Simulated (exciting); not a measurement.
# Electron–core-hole interaction in the Se K spectrum of MgSe, part 2 of 3

How far do the exchange and direct terms reshape the Se K edge of MgSe?

exciting sodium; X-ray absorption, core-level Bethe-Salpeter equation, exchange and statically screened direct term, Tamm-Dancoff, all-electron LAPW+lo LDA.

So far. Step 3 (A richer basis for the empty states): Against the first ground state the total energy moves by -6 meV an atom and the gap by 0.00 eV.

### 4. Screening, kernels and BSE for Se atom 1

The absorber has 4 Mg at 2.57 Å (tetrahedral, site symmetry 3m).

input.xml

```
<input>
  <title>MgSe</title>
  <structure speciespath="." autormt="false" epslat="1.0e-5">
    <crystal>
      <basevect>7.9774168758 0.0000000000 0.0000000000</basevect>
      <basevect>-3.9887084380 6.9086456711 0.0000000000</basevect>
      <basevect>0.0000000000 0.0000000000 12.8817297652</basevect>
    </crystal>
    <species speciesfile="Se.xml" rmt="2.300">
      <atom coord="0.3333333333 0.6666666667 0.3766877600"/>
      <atom coord="0.6666666667 0.3333333333 0.8766877600"/>
    </species>
    <species speciesfile="Mg.xml" rmt="2.300">
      <atom coord="0.3333333333 0.6666666667 0.9983122400"/>
      <atom coord="0.6666666667 0.3333333333 0.4983122400"/>
    </species>
  </structure>
  <groundstate do="skip" xctype="LDA_PW" ngridk="4 4 2" rgkmax="7" gmaxvr="14" nempty="8" swidth="0.001" maxscl="100" epsengy="1e-5"/>
  <xs xstype="BSE" ngridk="4 4 2" ngridq="4 4 2" vkloff="0.097 0.273 0.493" rgkmax="7" nempty="40" gqmax="3" lmaxapwwf="5" lmaxemat="2" broad="0.04300" tevout="true">
    <energywindow intv="457.979 459.596" points="439"/>
    <screening screentype="full" nempty="67"/>
    <BSE xas="true" xasspecies="1" xasatom="1" xasedge="K" bsetype="singlet" nstlxas="1 36"/>
    <qpointset>
      <qpoint>0 0 0</qpoint>
    </qpointset>
    <plan>
      <doonly task="xsgeneigvec"/>
      <doonly task="writepmatxs"/>
      <doonly task="scrgeneigvec"/>
      <doonly task="scrwritepmat"/>
      <doonly task="screen"/>
      <doonly task="scrcoulint"/>
      <doonly task="exccoulint"/>
    </plan>
  </xs>
</input>
```

input.xml for the last start (plan only)

```
  <plan>
    <doonly task="bse"/>
  </plan>
```

Started as:

```
$ OMP_NUM_THREADS=1 mpirun -n 2 exciting
$ OMP_NUM_THREADS=2 exciting
```

Numbers of over 12 decimals in the logs are rounded to 6 here.

The program printed:

```text
| EXCITING SODIUM started for task xsgeneigvec ( 301)                          =
One-shot GS runs for BSE calculations
One-shot GS runs for k+qmt/2 grids
Info(xsgeneigvec): Generating eigenvectors for Q-point      1
Info(xsgeneigvec): Generation of eigenvectors finished
| EXCITING SODIUM started for task writepmatxs ( 320)                          =
Info(writepmatxs): Momentum matrix elements finished
| EXCITING SODIUM started for task scrgeneigvec ( 401)                         =
One-shot GS runs for BSE calculations
One-shot GS runs for k+qmt/2 grids
Info(xsgeneigvec): Generating eigenvectors for Q-point      1
Using screening GS parameters.
Info(xsgeneigvec): Generation of eigenvectors finished
| EXCITING SODIUM started for task scrwritepmat ( 420)                         =
Info(writepmatxs): Momentum matrix elements finished
Info(scrwritepmat): Momentum matrix elements for screening finished
| EXCITING SODIUM started for task screen ( 430)                               =
Info(screenlauncher): Calculating screening for unshifted q-grid.
Info(screenlauncher): Number of q points:       8
Info(screenlauncher): lowest (partially)  unoccupied state:     27
Info(screenlauncher): highest (partially) occupied state  :     26
Info(screenlauncher): number of occupied states considered:   26
Info(screenlauncher): number of unoccupied states considered:   68
Info(screenlauncher): Starting loop over q-points
Info(screenlauncher): Screening for unshifted q-grid finished
Info(screenlauncher): Screening finished
| EXCITING SODIUM started for task scrcoulint ( 440)                           =
Info(scrcoulintlauncher): Setting up screened Coulomb interaction matrix W.
Info(scrcoulintlauncher): Using momentum transfer vectors from list :   1 to  1
Info(scrcoulintlauncher): Calculating screened Coulomb interaction matrix W
Info(scrcoulintlauncher): Momentum transfer list index: iqmt=  1
Info(scrcoulintlauncher): Momentum transfer: vqmtl=   0.000   0.000   0.000
Info(scrcoulintlauncher): Calculating RR block of W
Info(scrcoulint): Inspecting occupations...
Info(setranges_modxs): Number of non-reduced k-points:       32
Info(setranges_modxs): Number of states considered:       67
Info(setranges_modxs): Number of (partially) occupied states:       18
Info(setranges_modxs): Highest (partially) occupied states:       26
Info(setranges_modxs): Number of (partially) unoccupied states:       41
Info(setranges_modxs): Lowest (partially) unoccupied states:       27
Info(scrcoulint): Selecting transitions...
Info(select_transitions): Inspecting transitions in the  band interval:
  lowest occupied state:   1
  highest occupied state:   2
  lowest unoccupied state:  27
  highest unoccupied state:  62
  Opening gap with a scissor of:      0.000/H      0.000/eV
Info(select_transitions): Number of participating transitions:    2304
Info(scrcoulint): Size of file SCCLI will be about     0.040787 GB
Info(scrcoulint): Using q-grid
Info(scrcoulint): Number of reduced q-points:      8
Info(scrcoulint): Number of non-reduced q-points:     32
Info(scrcoulint): Calculating W(G1,G2,qr) fourier coefficients
Info(scrcoulint): Calculating W matrix elements
Info(scrcoulintlauncher): Screened coulomb interaction finished for iqmt=   1
| EXCITING SODIUM started for task exccoulint ( 441)                           =
Info(exccoulintlauncher): Setting up exchange interaction matrix V.
Info(exccoulintlauncher): Using momentum transfer vectors from list :   1 to  1
Info(exccoulintlauncher):Calculating exchange interaction matrix V
Info(exccoulintlauncher): Momentum transfer list index: iqmt=  1
Info(exccoulintlauncher): Momentum transfer: vqmtl=   0.000   0.000   0.000
Info(exccoulintlauncher): Calculating RR block of V
Info(exccoulint): Inspecting occupations...
Info(setranges_modxs): Number of non-reduced k-points:       32
Info(setranges_modxs): Number of states considered:       67
Info(setranges_modxs): Number of (partially) occupied states:       18
Info(setranges_modxs): Highest (partially) occupied states:       26
Info(setranges_modxs): Number of (partially) unoccupied states:       41
Info(setranges_modxs): Lowest (partially) unoccupied states:       27
Info(exccoulint): Selecting transitions...
Info(select_transitions): Inspecting transitions in the  band interval:
  lowest occupied state:   1
  highest occupied state:   2
  lowest unoccupied state:  27
  highest unoccupied state:  62
  Opening gap with a scissor of:      0.000/H      0.000/eV
Info(select_transitions): Number of participating transitions:    2304
Info(exccoulint): Size of file EXCLI will be about     0.040787 GB
Info(exccoulint): Generating plane wave matrix elements for momentum transfer iqmt=   1
  Timing (in seconds)	   :    1359.508
Info(exccoulint): Generating V matrix elements
Info(exccoulint): Zeroing Coulomb potential at G+qmt index:  1
Info(exccoulintlauncher): Exchange interaction finished for iqmt=   1
| EXCITING SODIUM started for task bse ( 445)                                  =
Info(bselauncher): Init time:    0.873515
Info(bselauncher): Setting up and diagonalizing BSE Hamiltonian.
Info(bselauncher): Using momentum transfer vectors from list :   1 to  1
Info(bselauncher): Distributing qmt-points over   1 processes.
Info(bselauncher): BSE type: singlet
Info(bselauncher): Momentum transfer list index: iqmt=  1
Info(bselauncher): Momentum transfer: vqmtl=   0.000   0.000   0.000
Info(bse): Inspecting occupations...
Info(setranges_modxs): Number of non-reduced k-points:       32
Info(setranges_modxs): Number of states considered:       67
Info(setranges_modxs): Number of (partially) occupied states:       18
Info(setranges_modxs): Highest (partially) occupied states:       26
Info(setranges_modxs): Number of (partially) unoccupied states:       41
Info(setranges_modxs): Lowest (partially) unoccupied states:       27
Info(select_transitions): Inspecting transitions in the  band interval:
  lowest occupied state:   1
  highest occupied state:   2
  lowest unoccupied state:  27
  highest unoccupied state:  62
  Opening gap with a scissor of:      0.000/H      0.000/eV
Info(select_transitions): Number of participating transitions:    2304
Info(bse): Selecting transitions...
Info(bse):bsegap (eV): 12475.277094
Info(bse): Assembling BSE matrix
  RR/RA blocks of global BSE-Hamiltonian:
  Size of the Hamiltonian:    2304
  Number of k-points:      32
  Distributing matrix to   1 processes
  Local matrix shape   2304 x  2304
Info(bse): max local RAM needed for BSE matrices ~     0.079102 GB
Info(setup_bse_block): Setting up RR part of hamiltonian
Info(setup_bse_block): Singlet spin state
Info(bse): Diagonalizing RR Hamiltonian (TDA)
Info(bse): Invoking Lapack routine ZHEEVR
      2304 eigen solutions found in the interval:
         i1=       1 i2=    2304
Info(bse): Writing excition energies and oscillator strengths to text file.
Info(makespectrum_dist): Making spectrum using formula for coupling with time reversed AR basis.
Info(makespectrum_dist): Using formalism for vanishing momentum transfer.
Info(writederived): Writing quantities derived from the macroscopic dielectric function.
Info(bselauncher): Spectrum finished for iqmt=  1
Info(bselauncher): All done for BSE type singlet
```

It took 33 min on 2 MPI ranks of Intel Xeon at 2.70GHz, shared host.

Wall time by task: xsgeneigvec 8.6 s, writepmatxs 11 s, scrgeneigvec 6.1 s, scrwritepmat 6.2 s, screen 3.6 min, scrcoulint 5.9 min, exccoulint 23 min, bse 25 s.

The Se K spectrum of Se atom 1 (energy from the Kohn–Sham onset, core level to the lowest empty state found on the meshes used, 12474.24 eV; the ground-state mesh sets it, and the shifted mesh has its lowest transition 1.04 eV above it; Im ε scaled to the maximum of the singlet run; cut below the end of the band set):

```tsv
E (eV)	isotropic	ε ⊥ c	ε ∥ c
-8.0	0.03	0.03	0.03
-7.5	0.03	0.03	0.03
-7.0	0.03	0.03	0.03
-6.5	0.04	0.04	0.04
-6.0	0.04	0.04	0.04
-5.5	0.04	0.04	0.04
-5.0	0.05	0.05	0.05
-4.5	0.06	0.06	0.06
-4.0	0.07	0.07	0.07
-3.5	0.08	0.08	0.08
-3.0	0.09	0.09	0.09
-2.5	0.11	0.11	0.11
-2.0	0.13	0.13	0.13
-1.5	0.17	0.17	0.17
-1.0	0.22	0.22	0.23
-0.5	0.31	0.31	0.31
0.0	0.44	0.43	0.44
0.5	0.61	0.61	0.61
1.0	0.79	0.80	0.77
1.5	0.92	0.93	0.89
2.0	0.99	1.00	0.97
2.5	0.99	0.99	1.00
3.0	0.93	0.93	0.94
3.5	0.86	0.86	0.86
4.0	0.82	0.82	0.82
4.5	0.77	0.77	0.78
5.0	0.70	0.70	0.70
5.5	0.63	0.64	0.61
6.0	0.57	0.58	0.53
6.5	0.52	0.54	0.48
7.0	0.49	0.50	0.47
7.5	0.46	0.45	0.46
8.0	0.43	0.42	0.46
8.5	0.43	0.41	0.46
9.0	0.43	0.42	0.46
9.5	0.44	0.43	0.46
10.0	0.45	0.45	0.44
10.5	0.46	0.47	0.43
11.0	0.46	0.48	0.42
11.5	0.46	0.49	0.42
12.0	0.46	0.48	0.43
12.5	0.47	0.48	0.45
13.0	0.48	0.48	0.48
13.5	0.48	0.47	0.50
14.0	0.47	0.45	0.50
14.5	0.45	0.44	0.49
15.0	0.44	0.43	0.46
15.5	0.43	0.43	0.44
16.0	0.42	0.42	0.42
16.5	0.40	0.40	0.40
17.0	0.38	0.38	0.37
17.5	0.36	0.37	0.34
18.0	0.34	0.36	0.31
18.5	0.32	0.34	0.28
```

Maxima (height): 2.2 eV (1.00) and 13.3 eV (0.48).

The Hamiltonian has 2304 rows. The lowest groups of eigenvalues and the brightest ones, on the scale above (the program counts from the shifted mesh's onset, 1.04 eV higher). Core spinors bring spin-forbidden partners, so dark means forbidden by spin or by symmetry, and the shifted mesh splits states that symmetry would keep together:

```tsv
energy (eV)	states within 10 meV	relative strength
-0.061	2	0.032
0.536	2	0.69
0.672	2	0.40
0.774	2	0.062
0.807	2	0.34
0.833	2	0.077
0.983	2	0.72
1.116	2	1.00
2.139	2	0.66
2.156	2	0.89
2.548	2	0.92
4.704	2	0.56
```

### 5. Independent particles

Edit input.xml of step 4 so:

```diff
@@ -21,3 +21,3 @@
     <screening screentype="full" nempty="67"/>
-    <BSE xas="true" xasspecies="1" xasatom="1" xasedge="K" bsetype="singlet" nstlxas="1 36"/>
+    <BSE xas="true" xasspecies="1" xasatom="1" xasedge="K" bsetype="IP" nstlxas="1 36"/>
     <qpointset>
@@ -26,9 +26,3 @@
     <plan>
-      <doonly task="xsgeneigvec"/>
-      <doonly task="writepmatxs"/>
-      <doonly task="scrgeneigvec"/>
-      <doonly task="scrwritepmat"/>
-      <doonly task="screen"/>
-      <doonly task="scrcoulint"/>
-      <doonly task="exccoulint"/>
+      <doonly task="bse"/>
     </plan>
```

Started as:

```
$ OMP_NUM_THREADS=2 exciting
```

The program printed:

```text
| EXCITING SODIUM started for task bse ( 445)                                  =
Info(bselauncher): Init time:    0.797802
Info(bselauncher): Setting up and diagonalizing BSE Hamiltonian.
Info(bselauncher): Using momentum transfer vectors from list :   1 to  1
Info(bselauncher): Distributing qmt-points over   1 processes.
Info(bselauncher): BSE type: IP
Info(bselauncher): Momentum transfer list index: iqmt=  1
Info(bselauncher): Momentum transfer: vqmtl=   0.000   0.000   0.000
Info(bse): Inspecting occupations...
Info(setranges_modxs): Number of non-reduced k-points:       32
[...]
highest unoccupied state:  62
  Opening gap with a scissor of:      0.000/H      0.000/eV
Info(select_transitions): Number of participating transitions:    2304
Info(bse): Selecting transitions...
Info(bse):bsegap (eV): 12475.277094
Info(bse): IP requested, nothing much to do
Info(bse): Writing excition energies and oscillator strengths to text file.
Info(makespectrum_dist): Making spectrum using formula for coupling with time reversed AR basis.
Info(makespectrum_dist): Using formalism for vanishing momentum transfer.
Info(writederived): Writing quantities derived from the macroscopic dielectric function.
Info(bselauncher): Spectrum finished for iqmt=  1
Info(bselauncher): All done for BSE type IP
```

It took 3 s on 2 threads.

Maxima (height): 5.7 eV (0.71) and 16.8 eV (0.58). Against the singlet run the r.m.s. difference is 45 %. Moving the earlier curve by +2.7 eV leaves 23 %. The highest maximum lies at 5.7 eV (0.71), against 2.2 eV (1.00).

### 6. Exchange alone

Edit input.xml of step 5 so:

```diff
@@ -21,3 +21,3 @@
     <screening screentype="full" nempty="67"/>
-    <BSE xas="true" xasspecies="1" xasatom="1" xasedge="K" bsetype="IP" nstlxas="1 36"/>
+    <BSE xas="true" xasspecies="1" xasatom="1" xasedge="K" bsetype="RPA" nstlxas="1 36"/>
     <qpointset>
```

Started as:

```
$ OMP_NUM_THREADS=2 exciting
```

The program printed:

```text
| EXCITING SODIUM started for task bse ( 445)                                  =
Info(bselauncher): Init time:    0.920511
Info(bselauncher): Setting up and diagonalizing BSE Hamiltonian.
Info(bselauncher): Using momentum transfer vectors from list :   1 to  1
Info(bselauncher): Distributing qmt-points over   1 processes.
Info(bselauncher): BSE type: RPA
Info(bselauncher): Momentum transfer list index: iqmt=  1
Info(bselauncher): Momentum transfer: vqmtl=   0.000   0.000   0.000
Info(bse): Inspecting occupations...
Info(setranges_modxs): Number of non-reduced k-points:       32
[...]
Info(setup_bse_block): Setting up RR part of hamiltonian
Info(setup_bse_block): Using RPA approximation
Info(bse): Diagonalizing RR Hamiltonian (TDA)
Info(bse): Invoking Lapack routine ZHEEVR
      2304 eigen solutions found in the interval:
         i1=       1 i2=    2304
Info(bse): Writing excition energies and oscillator strengths to text file.
Info(makespectrum_dist): Making spectrum using formula for coupling with time reversed AR basis.
Info(makespectrum_dist): Using formalism for vanishing momentum transfer.
Info(writederived): Writing quantities derived from the macroscopic dielectric function.
Info(bselauncher): Spectrum finished for iqmt=  1
Info(bselauncher): All done for BSE type RPA
```

It took 28 s on 2 threads.

Maxima (height): 5.7 eV (0.71) and 16.8 eV (0.58). The spectrum is that of the independent-particle run within 1 %.

### 7. Direct term alone

Edit input.xml of step 6 so:

```diff
@@ -21,3 +21,3 @@
     <screening screentype="full" nempty="67"/>
-    <BSE xas="true" xasspecies="1" xasatom="1" xasedge="K" bsetype="RPA" nstlxas="1 36"/>
+    <BSE xas="true" xasspecies="1" xasatom="1" xasedge="K" bsetype="triplet" nstlxas="1 36"/>
     <qpointset>
```

Started as:

```
$ OMP_NUM_THREADS=2 exciting
```

The program printed:

```text
| EXCITING SODIUM started for task bse ( 445)                                  =
Info(bselauncher): Init time:    0.881034
Info(bselauncher): Setting up and diagonalizing BSE Hamiltonian.
Info(bselauncher): Using momentum transfer vectors from list :   1 to  1
Info(bselauncher): Distributing qmt-points over   1 processes.
Info(bselauncher): BSE type: triplet
Info(bselauncher): Momentum transfer list index: iqmt=  1
Info(bselauncher): Momentum transfer: vqmtl=   0.000   0.000   0.000
Info(bse): Inspecting occupations...
[...]
Info(setup_bse_block): Setting up RR part of hamiltonian
Info(setup_bse_block): Triplet spin state
Info(bse): Diagonalizing RR Hamiltonian (TDA)
Info(bse): Invoking Lapack routine ZHEEVR
      2304 eigen solutions found in the interval:
         i1=       1 i2=    2304
Info(bse): Writing excition energies and oscillator strengths to text file.
Info(makespectrum_dist): Making spectrum using formula for coupling with time reversed AR basis.
Info(makespectrum_dist): Using formalism for vanishing momentum transfer.
Info(writederived): Writing quantities derived from the macroscopic dielectric function.
Info(bselauncher): Spectrum finished for iqmt=  1
Info(bselauncher): All done for BSE type triplet
```

Wall time 27 s (2 threads).

Maxima (height): 2.2 eV (1.00) and 13.3 eV (0.48). The spectrum is that of the singlet run within 1 %.

### 8. A changed run

In this try the input is made faulty on purpose, to show what that does.

Edit input.xml of step 7 so:

```diff
@@ -20,4 +20,4 @@
     <energywindow intv="457.979 459.596" points="439"/>
-    <screening screentype="full" nempty="67"/>
-    <BSE xas="true" xasspecies="1" xasatom="1" xasedge="K" bsetype="triplet" nstlxas="1 36"/>
+    <screening screentype="full" nempty="8"/>
+    <BSE xas="true" xasspecies="1" xasatom="1" xasedge="K" bsetype="singlet" nstlxas="1 36"/>
     <qpointset>
@@ -26,3 +26,6 @@
     <plan>
-      <doonly task="bse"/>
+      <doonly task="scrgeneigvec"/>
+      <doonly task="scrwritepmat"/>
+      <doonly task="screen"/>
+      <doonly task="scrcoulint"/>
     </plan>
```

input.xml for the last start (plan only)

```
  <plan>
    <doonly task="bse"/>
  </plan>
```

Started as:

```
$ OMP_NUM_THREADS=1 mpirun -n 2 exciting
$ OMP_NUM_THREADS=2 exciting
```

The program printed:

```text
| EXCITING SODIUM started for task scrgeneigvec ( 401)                         =
One-shot GS runs for BSE calculations
One-shot GS runs for k+qmt/2 grids
Info(xsgeneigvec): Generating eigenvectors for Q-point      1
Using screening GS parameters.
Info(xsgeneigvec): Generation of eigenvectors finished
| EXCITING SODIUM started for task scrwritepmat ( 420)                         =
Info(writepmatxs): Momentum matrix elements finished
Info(scrwritepmat): Momentum matrix elements for screening finished
| EXCITING SODIUM started for task screen ( 430)                               =
[...]
Info(setup_bse_block): Setting up RR part of hamiltonian
Info(setup_bse_block): Singlet spin state
Info(bse): Diagonalizing RR Hamiltonian (TDA)
Info(bse): Invoking Lapack routine ZHEEVR
      2304 eigen solutions found in the interval:
         i1=       1 i2=    2304
Info(bse): Writing excition energies and oscillator strengths to text file.
Info(makespectrum_dist): Making spectrum using formula for coupling with time reversed AR basis.
Info(makespectrum_dist): Using formalism for vanishing momentum transfer.
Info(writederived): Writing quantities derived from the macroscopic dielectric function.
Info(bselauncher): Spectrum finished for iqmt=  1
Info(bselauncher): All done for BSE type singlet
```

Elapsed: 8.1 min, on 2 MPI ranks.

The input has a fault: far too few empty states in the screening. Against the singlet run the r.m.s. difference is 11 %. The highest maximum lies at 1.8 eV (1.09), against 2.2 eV (1.00). The first bright state moves from 0.54 to 0.50 eV. Too few states underscreen, so the attraction is too strong.

```tsv
E (eV)	first run	this run
-8.0	0.03	0.03
-7.0	0.03	0.04
-6.0	0.04	0.04
-5.0	0.05	0.06
-4.0	0.07	0.07
-3.0	0.09	0.10
-2.0	0.13	0.16
-1.0	0.22	0.28
0.0	0.44	0.57
1.0	0.79	0.98
2.0	0.99	1.08
3.0	0.93	0.93
4.0	0.82	0.79
5.0	0.70	0.66
6.0	0.57	0.53
7.0	0.49	0.46
8.0	0.43	0.41
9.0	0.43	0.42
10.0	0.45	0.43
11.0	0.46	0.44
12.0	0.46	0.44
13.0	0.48	0.46
14.0	0.47	0.44
15.0	0.44	0.41
16.0	0.42	0.39
17.0	0.38	0.35
18.0	0.34	0.31
```

(Continued in part 3 of 3.)

[Banner, clock and machine lines of the logs are left out without a mark of their own.]

[Logs are printed without paths, hosts, clocks, repeated set-up lines and the standing remarks that a program may print on its own settings, such as how far it seeks lower states.]

[Hosts, paths, dates, database ids (printed as entryN), source tags and the programs' standing remarks are cut or masked in the printed files.]
